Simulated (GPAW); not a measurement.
## Optical spectrum of SnO (Romarchite), level by level

How far do the settings move the optical read-outs of SnO (Romarchite)?

Main program and level: GPAW 26.7.0; DFT, PBE, plane-wave PAW (GPAW data sets), scalar-relativistic, RPA, optical limit.

Most raw output is cut from this account.

### 1. The structure

It takes space group P4/nmm (No. 129, tetragonal). The conventional cell has a = 3.799 Å, b = 3.799 Å, c = 4.841 Å, α = 90.00°, β = 90.00°, γ = 90.00°. Nearest to Sn lie 4 O at 2.22 Å. O has 4 Sn at 2.22 Å nearest. Farther neighbours and most contacts between anions are not listed.

### 2. Ground state

The self-consistent density comes first; it also tells whether there is a gap, which decides the occupations and the need for a Drude term.

This step: DFT, PBE, plane-wave PAW (GPAW data sets), scalar-relativistic, ground state (GPAW 26.7.0).

Input file gs.py:

```python
from ase import Atoms
from ase.dft.bandgap import bandgap
from gpaw import GPAW, PW, FermiDirac

atoms = Atoms(['Sn', 'Sn', 'O', 'O'],
              cell=[[3.798600000000, 0.000000000000, 0.000000000000],
                    [0.000000000000, 3.798600000000, 0.000000000000],
                    [0.000000000000, 0.000000000000, 4.840800000000]],
              scaled_positions=[[0.000000000000, 0.500000000000, 0.763100000000],
                                [0.500000000000, 0.000000000000, 0.236900000000],
                                [0.500000000000, 0.500000000000, 0.000000000000],
                                [0.000000000000, 0.000000000000, 0.000000000000]],
              pbc=[True, True, True])
atoms.calc = GPAW(mode=PW(500), xc='PBE', kpts={'size': (6, 6, 5), 'gamma': True},
                  occupations=FermiDirac(0.05), maxiter=150, txt='gs.txt')
print('energy (eV)', atoms.get_potential_energy())
print('Fermi level (eV)', atoms.calc.get_fermi_level())
print('valence electrons', atoms.calc.get_number_of_electrons())
print('gap (eV)', bandgap(atoms.calc, output=None)[0])
print('direct gap (eV)', bandgap(atoms.calc, direct=True, output=None)[0])
atoms.calc.write('gs.gpw')
```

Launch:

```console
$ OMP_NUM_THREADS=1 python gs.py
```

The job ended after 18 s (1 thread of Arm Neoverse V1, shared host; peak memory 0.17 GiB).

Numbers from this step:

| Property | Result |
| --- | --- |
| energy | -22.73 eV |
| Fermi energy | 6.948 eV |
| electrons | 40 |

The gap, 0.05 eV, is so small that the occupations stay smeared, and the carriers that the smearing makes get a Drude term.

### 3. Bands for the response

At the fixed density, many empty bands are solved on the mesh of the response, since the spectrum sums over them.

This step: DFT, PBE, plane-wave PAW (GPAW data sets), scalar-relativistic, bands at fixed density (GPAW 26.7.0).

Input file nscf.py:

```python
from ase.dft.bandgap import bandgap
from gpaw import GPAW, FermiDirac

calc = GPAW('gs.gpw').fixed_density(kpts={'size': (8, 8, 7), 'gamma': True}, nbands=60, convergence={'bands': 54},
                                    occupations=FermiDirac(0.05), txt='nscf.txt')
print('gap (eV)', bandgap(calc, output=None)[0])
print('direct gap (eV)', bandgap(calc, direct=True, output=None)[0])
print('top band over the Fermi level (eV)', min(calc.get_eigenvalues(kpt=k)[53] for k in range(len(calc.get_ibz_k_points()))) - calc.get_fermi_level())
calc.write('full.gpw', mode='all')
```

Launch:

```console
$ OMP_NUM_THREADS=1 python nscf.py
```

Run time: 1.9 min. Hardware: 1 thread; peak memory 0.28 GiB.

### 4. Dielectric function, RPA

Transitions between filled and empty bands, summed over the zone, give the optical response, so mesh, band count and broadening shape it.

The induced potential is part of this response.

This step: DFT, PBE, plane-wave PAW (GPAW data sets), scalar-relativistic, RPA, optical limit (GPAW 26.7.0).

Input file df.py:

```python
from gpaw.response.df import DielectricFunction

df = DielectricFunction('full.gpw', frequencies={'type': 'nonlinear', 'domega0': 0.03, 'omega2': 8},
                        ecut=60,
                        eta=0.1,
                        nbands=54,
                        rate=0.1,
                        txt='df.txt')
for direction in ['x', 'z']:
    df.get_dielectric_function(xc='RPA', direction=direction, filename=f'df_{direction}.csv')
```

Launch:

```console
$ OMP_NUM_THREADS=1 python df.py
```

Run time: 21 s. Hardware: 1 thread; peak memory 0.39 GiB.

The Im ε has structure finer than the step of the table below, so its rows give means over 0.5 eV, whole bins alone (the curve runs from 0.305 to 21.9 eV). Peaks (eV: height): E ∥ x 3.10: 12.4, 3.76: 9.52, 4.38: 9.04, 4.79: 11.1, 6.71: 4.15; E ∥ z 2.90: 6.00, 4.02: 12.1, 4.33: 10.5, 4.89: 14.9, 6.76: 6.40.

Sum at mesh points, not converged in k. The Im ε by photon energy; means over each step:

```csv
photon energy (eV),E ∥ x,E ∥ z
1.0,0.139,0.119
1.5,0.301,0.194
2.0,1.62,0.772
2.5,4.44,2.76
3.0,10.4,4.53
3.5,9.05,4.14
4.0,7.11,10.1
4.5,8.41,9.58
5.0,8.47,11.7
5.5,5.54,6.44
6.0,4.15,4.58
6.5,3.32,4.65
7.0,3.37,5.46
7.5,3.12,3.28
8.0,3.35,2.05
8.5,3.46,1.93
9.0,2.99,1.83
9.5,2.41,1.70
10.0,2.40,1.57
10.5,2.32,1.49
11.0,2.30,1.46
11.5,1.80,1.48
12.0,1.17,1.11
12.5,1.20,1.04
13.0,0.885,0.868
13.5,0.788,0.580
14.0,0.793,0.649
14.5,0.960,1.06
15.0,0.925,1.16
15.5,1.47,0.958
16.0,1.50,0.722
16.5,1.08,0.729
17.0,0.857,0.585
17.5,0.762,0.499
18.0,0.721,0.435
18.5,0.762,0.371
19.0,0.723,0.277
19.5,0.624,0.291
20.0,0.588,0.326
20.5,0.536,0.279
21.0,0.532,0.274
21.5,0.496,0.306
```

### 5. ALDA kernel

ALDA on top of RPA lets exchange and correlation respond too.

This step: DFT, PBE, plane-wave PAW (GPAW data sets), scalar-relativistic, linear-response TDDFT with the ALDA kernel, optical limit (GPAW 26.7.0).

df.py: that of step 4 with these lines changed.

```diff
@@ -9,2 +9,2 @@
 for direction in ['x', 'z']:
-    df.get_dielectric_function(xc='RPA', direction=direction, filename=f'df_{direction}.csv')
+    df.get_dielectric_function(xc='ALDA', direction=direction, filename=f'df_{direction}.csv')
```

Launch:

```console
$ OMP_NUM_THREADS=1 python df.py
```

It took 28 s on 1 thread; peak memory 0.89 GiB.

The Im ε, E ∥ x has structure finer than the step of the table below, so its rows give means over 1 eV, whole bins alone (the curve runs from 0.305 to 21.9 eV). Peaks (eV: height): base run 3.1: 12.4, 3.8: 9.52, 4.4: 9.04, 4.8: 11.1, 6.7: 4.15; ALDA kernel 3.1: 13.8, 3.6: 10.3, 4.3: 9.71, 4.8: 11.3.

The runs together, line E ∥ x. Im ε, E ∥ x against photon energy; means over each step:

| photon energy (eV) | base run | ALDA kernel |
| --- | --- | --- |
| 1 | 0.160 | 0.172 |
| 2 | 1.68 | 1.88 |
| 3 | 8.88 | 9.88 |
| 4 | 7.93 | 8.59 |
| 5 | 7.69 | 7.70 |
| 6 | 4.20 | 4.12 |
| 7 | 3.41 | 3.43 |
| 8 | 3.39 | 3.55 |
| 9 | 2.96 | 3.00 |
| 10 | 2.34 | 2.37 |
| 11 | 2.22 | 2.19 |
| 12 | 1.28 | 1.21 |
| 13 | 0.945 | 0.915 |
| 14 | 0.851 | 0.871 |
| 15 | 1.00 | 1.05 |
| 16 | 1.45 | 1.47 |
| 17 | 0.889 | 0.881 |
| 18 | 0.749 | 0.751 |
| 19 | 0.698 | 0.686 |
| 20 | 0.576 | 0.565 |
| 21 | 0.530 | 0.523 |

### 6. Outcome

What this shows: The carriers' damping of 0.1 eV is typed, not computed; it shapes the response at the lowest energies. Spin-orbit coupling is left out although heavy atoms are present. The gap is so small that the smearing puts carriers across it; at a true gap they would be absent, and excitons are missing too. In this version of GPAW the matrix elements of the optical limit are incomplete, which can lower ε − 1 by up to a tenth where first-row anions or d states rule, and shift it by more in d metals. GPAW's carrier term has the form −ωp²/(ω + i·rate)², which damps like twice the rate and fails at low energy, so the curves leave the lowest energies out. In the base run the sum runs over mesh points 0.21 Å⁻¹ apart with no interpolation, so peaks are partly noise of the mesh, and the Drude plasma energy, a sum over the Fermi surface, isn't converged.

[Machine, clock and banner lines and Python warnings are left out of the logs.]

[Logs are printed without paths, hosts, clocks, repeated set-up lines and the standing remarks that a program may print on its own settings, such as how far it seeks lower states.]

[Hosts, paths, dates, database ids (printed as entryN), source tags and the programs' standing remarks are cut or masked in the printed files.]
